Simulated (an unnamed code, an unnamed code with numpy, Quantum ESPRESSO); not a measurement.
# Quantum ESPRESSO and the unnamed code on the carriers of LiHF2, part 4 of 4

Aim: do two plane-wave programs agree on the gap, masses and deformation potentials of LiHF2?

Quantum ESPRESSO 7.5 and the unnamed code; DFT LDA, scalar-relativistic, plane waves, GBRV ultrasoft pseudopotentials (the session's first sound run).

So far, hole density-of-states mass at 300 K (m_e): step 5 (transport from the interpolated bands, Quantum ESPRESSO) 12.8.

## Step 8: Modes, infrared intensities and the static constant, Quantum ESPRESSO

The dynamical matrix is diagonalised with the sum rule, and the modes' dipoles give the ionic part of the static constant.

Contents of dynmat.in:

```
&INPUT
  fildyn = 'g.dyn'
  asr    = 'simple'
  fileig = 'dynmat.eig'
  lperm  = .true.
/
```

Run with:

```sh
$ dynmat.x -in dynmat.in > dynmat.out
```

Numbers of over 12 decimals in the logs are rounded to 6 here.

Output:

```text
[banner, memory and clock lines left out]
Program DYNMAT v.7.5

     Reading Dynamical Matrix from file g.dyn
     ...Force constants read
     ...epsilon and Z* read
     A direction for q was not specified:TO-LO splitting will be absent

     Polarizability (A^3 units)
     multiply by 0.752240 for Clausius-Mossotti correction
         2.218816   -0.000000    0.000000
         0.000000    2.218816   -0.000000
        -0.000000   -0.000000    2.930932

     IR activities are in (D/A)^2/amu units

# mode   [cm-1]    [THz]      IR
    1     -0.00   -0.0000    0.0000
    2     -0.00   -0.0000    0.0000
    3      0.00    0.0000    0.0000
    4    172.13    5.1604    0.0000
    5    172.13    5.1604    0.0000
    6    343.17   10.2878    4.3355
    7    343.17   10.2878    4.3355
    8    387.51   11.6172   11.0564
    9    688.00   20.6257    0.0000
   10   1098.81   32.9414    4.4509
   11   1098.81   32.9414    4.4509
   12   2019.16   60.5327   86.0507

Electronic dielectric permittivity tensor (relative, adimensional)
         1.892597   -0.000000    0.000000
         0.000000    1.892597   -0.000000
        -0.000000   -0.000000    2.179071

 ... with zone-center polar mode contributions
         4.657957    0.000000   -0.000000
         0.000000    4.657957   -0.000000
        -0.000000   -0.000000    8.647396

6 [cm-1]
 (  0.880898   0.000000    -0.366215   0.000000    -0.000000   0.000000   )
 ( -0.166389   0.000000     0.069173   0.000000    -0.000000   0.000000   )
 ( -0.156479   0.000000     0.065053   0.000000    -0.000000   0.000000   )
 ( -0.156479   0.000000     0.065053   0.000000    -0.000000   0.000000   )
     freq (    8) =      11.617204 [THz] =     387.508211 [cm-1]
 ( -0.000000   0.000000    -0.000000   0.000000     0.951197   0.000000   )
 ( -0.000000   0.000000     0.000000   0.000000     0.177593   0.000000   )
 (  0.000000   0.000000     0.000000   0.000000    -0.178445   0.000000   )
 ( -0.000000   0.000000     0.000000   0.000000    -0.178445   0.000000   )
     freq (    9) =      20.625671 [THz] =     687.998321 [cm-1]
 (  0.000000  -0.000000    -0.000000   0.000000     0.000000   0.000000   )
 ( -0.000000   0.000000     0.000000  -0.000000     0.000000  -0.000000   )
 (  0.000000   0.000000    -0.000000   0.000000    -0.707107   0.000000   )
 ( -0.000000   0.000000     0.000000   0.000000     0.707107   0.000000   )
     freq (   10) =      32.941374 [THz] =    1098.805962 [cm-1]
 (  0.000036   0.000000     0.001386   0.000000    -0.000000   0.000000   )
 (  0.026027   0.000000     0.998944   0.000000     0.000000   0.000000   )
 ( -0.000697   0.000000    -0.026754   0.000000     0.000000   0.000000   )
 ( -0.000697   0.000000    -0.026754   0.000000     0.000000   0.000000   )
     freq (   11) =      32.941374 [THz] =    1098.805962 [cm-1]
 (  0.001386   0.000000    -0.000036   0.000000    -0.000000   0.000000   )
 (  0.998944   0.000000    -0.026027   0.000000     0.000000   0.000000   )
 ( -0.026754   0.000000     0.000697   0.000000    -0.000000   0.000000   )
 ( -0.026754   0.000000     0.000697   0.000000     0.000000   0.000000   )
     freq (   12) =      60.532748 [THz] =    2019.155115 [cm-1]
 ( -0.000000   0.000000    -0.000000   0.000000     0.045715   0.000000   )
 ( -0.000000   0.000000    -0.000000   0.000000    -0.998625   0.000000   )
 (  0.000000   0.000000     0.000000   0.000000     0.018142   0.000000   )
 (  0.000000   0.000000     0.000000   0.000000     0.018142   0.000000   )
 **************************************************************************
```

Unit eigenvectors of the mass-weighted matrix after the sum rule; no LO-TO term. Modes at Γ, with each element's share of the kinetic energy:

| mode | frequency (cm⁻¹) | symmetry | Li % | H % | F % |
| --- | --- | --- | --- | --- | --- |
| 1 | 0.0 | E_u L_3' I | 15 | 2 | 83 |
| 2 | 0.0 | E_u L_3' I | 15 | 2 | 83 |
| 3 | 0.0 | A_2u L_2' I | 15 | 2 | 83 |
| 4 | 172.1 | E_g L_3 R | 0 | 0 | 100 |
| 5 | 172.1 | E_g L_3 R | 0 | 0 | 100 |
| 6 | 343.2 | E_u L_3' I | 85 | 0 | 15 |
| 7 | 343.2 | E_u L_3' I | 85 | 0 | 15 |
| 8 | 387.5 | A_2u L_2' I | 83 | 0 | 16 |
| 9 | 688.0 | A_1g L_1 R | 0 | 0 | 100 |
| 10 | 1098.8 | E_u L_3' I | 0 | 97 | 3 |
| 11 | 1098.8 | E_u L_3' I | 0 | 97 | 3 |
| 12 | 2019.2 | A_2u L_2' I | 1 | 97 | 1 |

Displacements in mode 5 (172.1 cm⁻¹), the largest set to 1:
```
Li1  0.00  0.00  0.00
H2   0.00  0.00  0.00
F3   1.00  0.17  0.00
F4  -1.00 -0.17  0.00
```

Displacements in mode 11 (1098.8 cm⁻¹), the largest set to 1:
```
Li1  0.00  0.00  0.00
H2   1.00 -0.03  0.00
F3  -0.03  0.00  0.00
F4  -0.03  0.00  0.00
```

Each mode apart, no LO-TO term. Infrared lines, with heights relative to the strongest:

| position (cm⁻¹) | lines merged | label | IR intensity, relative |
| --- | --- | --- | --- |
| 172 | 2 | E_g L_3 R | 0.0 |
| 343 | 2 | E_u L_3' I | 10 |
| 388 | 1 | A_2u L_2' I | 13 |
| 688 | 1 | A_1g L_1 R | 0.0 |
| 1099 | 2 | E_u L_3' I | 10 |
| 2019 | 1 | A_2u L_2' I | 100 |

ε₀ (ions relaxed, fixed cell):

```
4.66 0.00 0.00
0.00 4.66 0.00
0.00 0.00 8.65
```

The highest mode in this list at Γ, 2019.2 cm⁻¹, is mostly motion of H (97 % of the kinetic energy). The infrared spectrum is led by the line at 2019 cm⁻¹ (A_2u L_2' I), followed by 388 (A_2u L_2' I) and 1099 (E_u L_3' I).

## Step 9: Bands over the whole zone, the unnamed code

This step: DFT LDA, scalar-relativistic, plane waves, PAW (unnamed code).

Contents of input.yaml:

```yaml
crystal:
  lattice:
    - [1.4415446583, 0.8322761967, 4.339390717]
    - [-1.4415446583, 0.8322761967, 4.339390717]
    - [0.0, -1.6645523928, 4.3393907171]
  atoms:
    - { symbol: Li, position: [0.0, 0.0, 0.0] }
    - { symbol: H, position: [0.5, 0.5, 0.5] }
    - { symbol: F, position: [0.4126545193, 0.4126545193, 0.4126545193] }
    - { symbol: F, position: [0.5873454807, 0.5873454807, 0.5873454807] }
kpoints:
  mp_grid: { grid: [9, 9, 9] }
  band_path:
    path:
      - [[0.0, 0.0, 0.0], [0.5, 0.5, 0.5], [0.80880962, 0.19119038, 0.5]]
      - [[0.5, -0.19119038, 0.19119038], [0.5, 0.0, 0.0], [0.0, 0.0, 0.0], [0.34559519, -0.34559519, 0.0]]
      - [[0.65440481, 0.0, 0.34559519], [0.5, 0.0, 0.5], [0.0, 0.0, 0.0]]
    npoints: 8
hamiltonian:
  xc: lda
scf:
  occupations: { method: gaussian, width: 0.01 }
  n_extra_bands: 10
output:
  eigenvalues: true
  boltztrap: { nscf_kmesh: [12, 12, 12] }
checkpoint:
  read: start.run
  write: ck
  compress: false
  write_wavefunctions: false
  write_every: 100000
```

Run with:

```sh
$ dft run input.yaml --threads 4 --pin off --max-ram 9216MiB --backend cpu --events-out ev --progress --plain --runs-dir out
```

Output:

```text
Warning: checkpoint.read: basis.fft_grid_basis: the saved state records [[1, -1, 0], [0, 1, 0], [0, -1, 1]]; without it this run's FFT boxes would lie on [[1, 0, -1], [0, 1, -1], [0, 0, 1]]; this run lays them on the saved basis, on which the saved density and orbitals are stored
scf.n_extra_bands = 10 over 9 filled bands (N_el = 18.0): the run solves 19 bands
Engine: dft, aarch64-unknown-linux-gnu
Pseudopotentials: kind: paw
[...]
--- Band table (eV; the first three rows and the last of 85) ---
  k-point 0: bands = [... 5 lower, -1.1959, -1.1261, -1.0203, -1.0203, 7.4450, 12.1750, 16.3752, 17.8721, ... 6 higher]
  k-point 1: bands = [... 5 lower, -1.2636, -1.2553, -1.0651, -1.0620, 7.8310, 12.5994, 16.2278, 17.6343, ... 6 higher]
  k-point 2: bands = [... 5 lower, -1.6924, -1.3943, -1.1862, -1.1698, 8.7612, 13.6593, 15.5891, 17.3175, ... 6 higher]
  k-point 84: bands = [... 5 lower, -1.7061, -1.4702, -0.9636, -0.8354, 8.6865, 12.0871, 15.1374, 18.4729, ... 6 higher]
[key lines of the parts left out:]
SCF converged after 2 iterations
Free energy (F): -1808.778612 eV
Fermi energy:    3.319765 eV
```

Wall time 1.6 s (4 threads); peak memory 0.31 GiB.

This step gave:

```yaml
free_energy: -1808.7786 eV
energy_per_atom: -452.1947 eV
gap_on_the_ground_state_mesh: 8.250 eV
direct_gap_on_the_ground_state_mesh: 8.465 eV
```

The electronic bands at the labelled points (eV, zero at the Fermi level of the run; v1 is the highest filled band, c1 the lowest empty one):

| point | v4 | v3 | v2 | v1 | c1 |
| --- | --- | --- | --- | --- | --- |
| Γ | -4.52 | -4.45 | -4.34 | -4.34 | 4.12 |
| halfway | -4.64 | -4.64 | -4.20 | -4.20 | 4.60 |
| T | -4.72 | -4.72 | -4.12 | -4.12 | 4.98 |
| halfway | -5.88 | -5.20 | -4.69 | -4.37 | 6.77 |
| H2 | -6.16 | -5.81 | -5.14 | -4.73 | 9.85 |
| jump to H0 | -6.16 | -5.81 | -5.14 | -4.73 | 9.85 |
| halfway | -5.63 | -5.40 | -5.31 | -4.61 | 8.53 |
| L | -5.80 | -4.95 | -4.76 | -4.71 | 7.61 |
| halfway | -5.14 | -4.75 | -4.54 | -4.52 | 5.71 |
| Γ | -4.52 | -4.45 | -4.34 | -4.34 | 4.12 |
| halfway | -5.66 | -4.87 | -4.71 | -4.46 | 6.33 |
| S0 | -6.07 | -5.51 | -5.48 | -4.67 | 10.11 |
| jump to S2 | -6.07 | -5.51 | -5.48 | -4.67 | 10.11 |
| halfway | -5.77 | -5.61 | -5.32 | -4.49 | 9.65 |
| F | -5.86 | -5.38 | -5.31 | -4.29 | 9.45 |
| halfway | -5.35 | -5.02 | -4.71 | -4.25 | 6.10 |
| Γ | -4.52 | -4.45 | -4.34 | -4.34 | 4.12 |

The electronic bands as a text plot (rows in eV; labels by their first letter):

```
    9.8 |              +++                        ++++++
    9.0 |             +   +                     ++      +
    8.3 |            +     +                   +
    7.6 |           +       ++++              +          +
    6.9 |          +            +                         +
    6.2 |        ++              +          ++             ++
    5.5 |      ++                 ++       +                 +
    4.8 |  ++++                     ++   ++                   +
    4.0 |++                           +++                      ++
    3.3 |
    2.6 |
    1.9 |
    1.2 |
    0.5 |
   -0.2 |
   -0.9 |
   -1.7 |
   -2.4 |
   -3.1 |
   -3.8 |    ***
   -4.5 |********************************************************
   -5.2 |  **   ***** ****************   *********************
   -5.9 |    **********************         *****************
   -6.7 |            ************                 ********
         Γ    T        H|H    L        Γ         S|S   F        Γ
```

On this path the gap is indirect, 8.25 eV, with the valence top at T and the conduction bottom at Γ. The least direct gap is 8.46 eV.

## Step 10: Effective masses, the unnamed code

input.yaml, the sections that differ from step 9:

```yaml
kpoints:
  mp_grid: { grid: [9, 9, 9] }
output:
  eigenvalues: true
  eigenstates:
    kpoints:
      - [0.0, 0.0, 0.0]
      - [0.001835432, -0.001835432, 0.0]
      - [0.001059687, 0.001059687, -0.002119374]
      - [0.005525084, 0.005525084, 0.005525084]
      - [0.002047158, -0.000548534, -0.001498624]
      - [0.000548534, -0.002047158, 0.001498624]
      - [0.00520467, 0.002608978, 0.003906824]
      - [-0.002608978, -0.00520467, -0.003906824]
      [... 151 more points cut here ...]
# crystal, hamiltonian, scf, checkpoint: as in step 9
```

Output:

```text
[...]
Crystal: 4 atoms, lattice volume = 31.237 Å³
Basis set: ecut = 420 eV, 615 PW (Γ), FFT grids on a1−a2, a2, −a2+a3
Bands: 19, of which v1, the nominal top of the filled ones, is band 9 counted from 1 (8 counted from 0)
Symmetry: 12 space group operations
[...]
k-points: 85 of 729
[...]
--- Band table (eV; the first three rows and the last of 85) ---
  k-point 0: bands = [... 5 lower, -1.1959, -1.1261, -1.0203, -1.0203, 7.4450, 12.1750, 16.3752, 17.8721, ... 6 higher]
  k-point 1: bands = [... 5 lower, -1.2636, -1.2553, -1.0651, -1.0620, 7.8310, 12.5994, 16.2278, 17.6343, ... 6 higher]
  k-point 2: bands = [... 5 lower, -1.6924, -1.3943, -1.1862, -1.1698, 8.7612, 13.6593, 15.5891, 17.3175, ... 6 higher]
  k-point 84: bands = [... 5 lower, -1.7061, -1.4702, -0.9636, -0.8354, 8.6865, 12.0871, 15.1374, 18.4729, ... 6 higher]
[key lines of the parts left out:]
SCF converged after 2 iterations
Free energy (F): -1808.778612 eV
Fermi energy:    3.319765 eV
```

The job ended after 1.4 s (4 threads; peak memory 0.3 GiB; 4.8 s of CPU time).

Numbers from this step:

```
gap                             : 8.247 eV
least direct gap at the extrema : 8.465 eV
```

Principal masses from central differences at 0.008 and 0.03 1/Å; none where several bands meet, where no mass tensor could be fitted or where the gap at the point is too small for a parabola. Band extrema:

| band | point | k1 | k2 | k3 | valleys in the zone | degeneracy | E - E_VBM (eV) | direct gap there (eV) | m1 (m_e) | m2 (m_e) | m3 (m_e) | DOS mass of one valley (m_e) | conductivity mass (m_e) | non-parabolicity (1/eV) |
| --- | --- | --- | --- | --- | --- | --- | --- | --- | --- | --- | --- | --- | --- | --- |
| conduction | Γ | 0 | 0 | 0 | 1 | 1 | 8.247 | 8.465 | 0.753 | 0.753 | 0.811 | 0.772 | 0.771 | - |
| valence | (0.38,0.44,0.44) | 0.3784 | 0.4432 | 0.4432 | 6 | 1 | 0 | 9.204 | 1.87 | 3.8 | 33.7 | 6.21 | 3.63 | - |
| valence | T | -0.5 | -0.5 | -0.5 | 1 | 2 | -0.0012 | 9.106 | - | - | - | - | - | - |

Cartesian directions of the cell. Directional masses, by row:

| band | point | branch from the edge | offset from the edge (eV) | m along 100 (m_e) | m along 010 (m_e) | m along 001 (m_e) | m along 110 (m_e) | m along 101 (m_e) | m along 011 (m_e) | m along 111 (m_e) |
| --- | --- | --- | --- | --- | --- | --- | --- | --- | --- | --- |
| conduction | Γ | 1 | 0 | 0.754 | 0.754 | 0.814 | 0.754 | 0.78 | 0.781 | 0.77 |
| valence | (0.38,0.44,0.44) | 1 | 0 | 4.74 | 2.34 | 5.26 | 7.64 | 9.43 | 3.94 | 18.6 |
| valence | (0.38,0.44,0.44) | 2 | 0.0886 | 2.31 | 4.3 | 5.44 | 1.98 | 2.24 | 3.46 | 1.84 |
| valence | T | 1 | 0 | 12 | 12 | 5.65 | 12 | 14.7 | 4.14 | - |
| valence | T | 2 | 0 | 1.71 | 1.71 | 5.65 | 1.71 | 2.26 | 3.71 | 1.79 |

The refined gap is 8.247 eV, 4 meV under the value on the ground-state mesh, which misses an extremum.

## Step 11: Transport from the interpolated bands, the unnamed code

This step: DFT LDA, scalar-relativistic, plane waves, PAW (unnamed code with numpy post-processing).

Numbers from this step:

| Item | Value |
| --- | --- |
| hole density-of-states mass at 300 K | 12.9 m_e, all valleys |
| electron density-of-states mass at 300 K | 0.767 m_e, all valleys; rough where light |
| gap used | 8.247 eV |

Mean of the diagonal. Seebeck coefficient against n-type doping:

| n-type doping (cm^-3) | 300 K (μV/K) | 600 K (μV/K) | 900 K (μV/K) |
| --- | --- | --- | --- |
| 1.0e17 | -655 | -746 | -801 |
| 1.0e18 | -457 | -548 | -603 |
| 3.0e18 | -364 | -454 | -508 |
| 1.0e19 | -263 | -351 | -405 |
| 3.0e19 | -177 | -260 | -313 |
| 1.0e20 | -98.4 | -167 | -215 |
| 3.0e20 | -51.9 | -98.5 | -137 |
| 1.0e21 | -24.9 | -49.5 | -72.8 |

Mean of the diagonal. Table of Seebeck coefficient by p-type doping:

| p-type doping (cm^-3) | 300 K (μV/K) | 600 K (μV/K) | 900 K (μV/K) |
| --- | --- | --- | --- |
| 1.0e17 | 996 | 1080 | 1126 |
| 1.0e18 | 798 | 882 | 928 |
| 3.0e18 | 703 | 787 | 833 |
| 1.0e19 | 599 | 683 | 729 |
| 3.0e19 | 505 | 588 | 634 |
| 1.0e20 | 401 | 485 | 531 |
| 3.0e20 | 308 | 391 | 436 |
| 1.0e21 | 209 | 289 | 334 |

Settings: bands on 12×12×12 points, 1086 star functions (5 a point), sums on 81×81×81; no shift of the gap.

The thermal density-of-states mass of electrons, 0.77 mₑ, agrees with 0.77 mₑ from the curvature and the valley count.

## Step 12: Deformation potentials, the unnamed code

Numbers from this step:

| Item | Value |
| --- | --- |
| modulus for uniform scaling (Voigt) | 69.5 GPa |
| conduction volume potential | -2.104 eV, from the deepest semicore band |
| valence volume potential | 2.824 eV, from the deepest semicore band |
| longitudinal constants | 85.1, 85.1, 246.8 GPa, along x, y and z of the run's Cartesian frame, ions relaxed |
| effective acoustic potentials | 2.22, 4.28 eV, electrons and holes, as the scattering model takes them: the volume part, with a shear part where a uniaxial potential or b and d were obtained; below cubic symmetry the r.m.s. over the strain directions that were run, each counted once |
| bulk modulus | 54.7 GPa |
| volume deformation potential of the gap | -4.928 eV, dE_gap/dlnV |
| pressure coefficient of the gap | 83.1 meV/GPa |

Central differences at +-0.005; hydro per unit volume strain; mean over a degenerate set; potential at the nuclei: smooth potential under a Gaussian of 0.2 Å, mean over atoms; neither reference gives absolute potentials. Deformation, by row:

| strain | band | point | kx (Å⁻¹) | ky (Å⁻¹) | kz (Å⁻¹) | dE/d(strain), from the electrostatic potential at the nuclei (eV) | the same from the deepest semicore band (eV) | lowest branch less the mean (eV) | highest branch less the mean (eV) |
| --- | --- | --- | --- | --- | --- | --- | --- | --- | --- |
| hydro | conduction | Γ | 0 | 0 | 0 | - | -2.104 | - | - |
| hydro | valence | (0.38,0.44,0.44) | 0.141 | 0.082 | -0.61 | - | 2.824 | - | - |
| xx | conduction | Γ | 0 | 0 | 0 | - | -3.134 | - | - |
| xx | valence | (0.38,0.44,0.44) | 0.141 | 0.082 | -0.61 | - | 1.887 | - | - |
| xx | valence | (0.38,0.44,0.44) | 0 | -0.163 | -0.61 | - | 0.141 | - | - |
| zz | conduction | Γ | 0 | 0 | 0 | - | -0.083 | - | - |
| zz | valence | (0.38,0.44,0.44) | 0.141 | 0.082 | -0.61 | - | 5.849 | - | - |

One per cent more volume, by uniform scaling, moves the gap of 8.25 eV by -49 meV.

## Step 13: Zone-centre phonons and dielectric response, the unnamed code

The force constants come from the linear response of the density to a displacement.

This step: DFT LDA, scalar-relativistic, plane waves, PAW (unnamed code).

input.yaml, the sections that differ from step 10:

```yaml
scf:
  occupations: { method: fixed }
output:
  eigenvalues: true
phonons:
  method: dfpt
  dielectric: true
  rigid_motions: translations
# crystal, kpoints, hamiltonian: as in step 10
# checkpoint: removed
```

Output:

```text
[...]
Crystal: 4 atoms, lattice volume = 31.237 Å³
Basis set: ecut = 420 eV, 615 PW (Γ), exchange–correlation on 64×64×64 points (8 copies of the dense FFT grid, shifted against one another)
Bands: 13, of which v1, the nominal top of the filled ones, is band 9 counted from 1 (8 counted from 0)
Symmetry: 12 space group operations
k-points: 205 of 729 (irreducible under 2 space group operations, time reversal used)
[...]
optical modes at Γ + LO–TO along q̂ = [1.0000, 0.0000, 0.0000]:
      ω (cm⁻¹)  modes    IR ((D/Å)²/amu)
[...]
optical modes at Γ + LO–TO along q̂ = [0.0000, 1.0000, 0.0000]:
      ω (cm⁻¹)  modes    IR ((D/Å)²/amu)
[...]
optical modes at Γ + LO–TO along q̂ = [0.0000, 0.0000, 1.0000]:
      ω (cm⁻¹)  modes    IR ((D/Å)²/amu)
[...]
588.94      1             3.5231
        686.92      1             0.0000
       1107.98      2             8.6041
       2512.43      1            97.2203
[key lines of the parts left out:]
SCF converged after 7 iterations
Free energy (F): -1808.778614 eV
Fermi energy:    -0.805473 eV
```

The job ended after 24 s (4 threads; peak memory 0.57 GiB).

Numbers from this step:

* VBM k: 0.4444, 0.4444, 0.3333
* CBM k: 0, 0, 0
* point group: -3m

ε∞:

```
1.90 0.00 0.00
0.00 1.90 0.00
0.00 0.00 2.18
```

ε₀ (ions relaxed, fixed cell):

```
 4.77  0.00  0.00
 0.00  4.77  0.00
 0.00  0.00 10.91
```

Born charge (rows field, columns displacement) (e), principal values of the symmetric part by kind of site:

| atom | atoms with these values | low | middle | high | mean |
| --- | --- | --- | --- | --- | --- |
| Li1 | 1 | 1.06 | 1.06 | 1.07 | 1.06 |
| H2 | 1 | 0.40 | 0.40 | 2.00 | 0.93 |
| F3 | 2 | -1.53 | -0.73 | -0.73 | -1.00 |

In full for Li1:

```
1.06 0.00 0.00
0.00 1.06 0.00
0.00 0.00 1.07
```

The ions raise the dielectric constant from 1.99 to 6.81, as means over the axes. At Γ itself the modes leave out the LO-TO term; with it the longitudinal polar modes lie above their transverse partners.

## Step 14: What came out

* gap: 8.20 (Quantum ESPRESSO), 8.25 (unnamed code) eV
* electron conductivity mass: 0.764 (Quantum ESPRESSO), 0.771 (unnamed code) mₑ
* Seebeck, n-type 1e19 cm⁻³, 300 K: -263 (Quantum ESPRESSO), -263 (unnamed code) µV/K
* Seebeck, p-type 1e19 cm⁻³, 300 K: 599 (Quantum ESPRESSO), 599 (unnamed code) µV/K
* volume deformation potential of the gap: -4.85 (Quantum ESPRESSO), -4.93 (unnamed code) eV
* pressure coefficient of the gap: 79.5 (Quantum ESPRESSO), 83.1 (unnamed code) meV/GPa
* bulk modulus: 56.2 (Quantum ESPRESSO), 54.7 (unnamed code) GPa
* ε∞: 1.99 (Quantum ESPRESSO), 1.99 (unnamed code)
* static dielectric constant: 5.99 (Quantum ESPRESSO), 6.81 (unnamed code)

In words: The gaps differ by 49 meV. Among the quantities of the table that exceed 0.2 in their units, and the masses, the largest relative difference is in the static dielectric constant (12 %), and the median over these 9 is 0.9 %. The programs use different potentials, which explains part of the differences. Potentials of a single edge depend on each program's reference level, so only differences of edges are ranked here. The runs shown took, of CPU time, 1.7 min in the unnamed code, on shared hosts. The structure was relaxed in Quantum ESPRESSO beforehand. The strained runs behind the potentials are not shown. Semilocal functionals usually give gaps that are too small, and light masses that are too light along with them. A valley off the symmetry points is so flat that its masses mean little at room temperature. Heavy hole masses rest on level differences of a few meV, which the changing plane-wave count disturbs at this cutoff; they can be off by a quarter. Below cubic symmetry pressure strains the axes unequally, so the pressure coefficient is built from the potentials along the axes and differs from −a/B.

[Launcher and loader lines and one remark on files are left out of these logs.]

[Logs are printed without paths, hosts, clocks, repeated set-up lines and the standing remarks that a program may print on its own settings, such as how far it seeks lower states.]

[Hosts, paths, dates, database ids (printed as entryN), source tags and the programs' standing remarks are cut or masked in the printed files.]
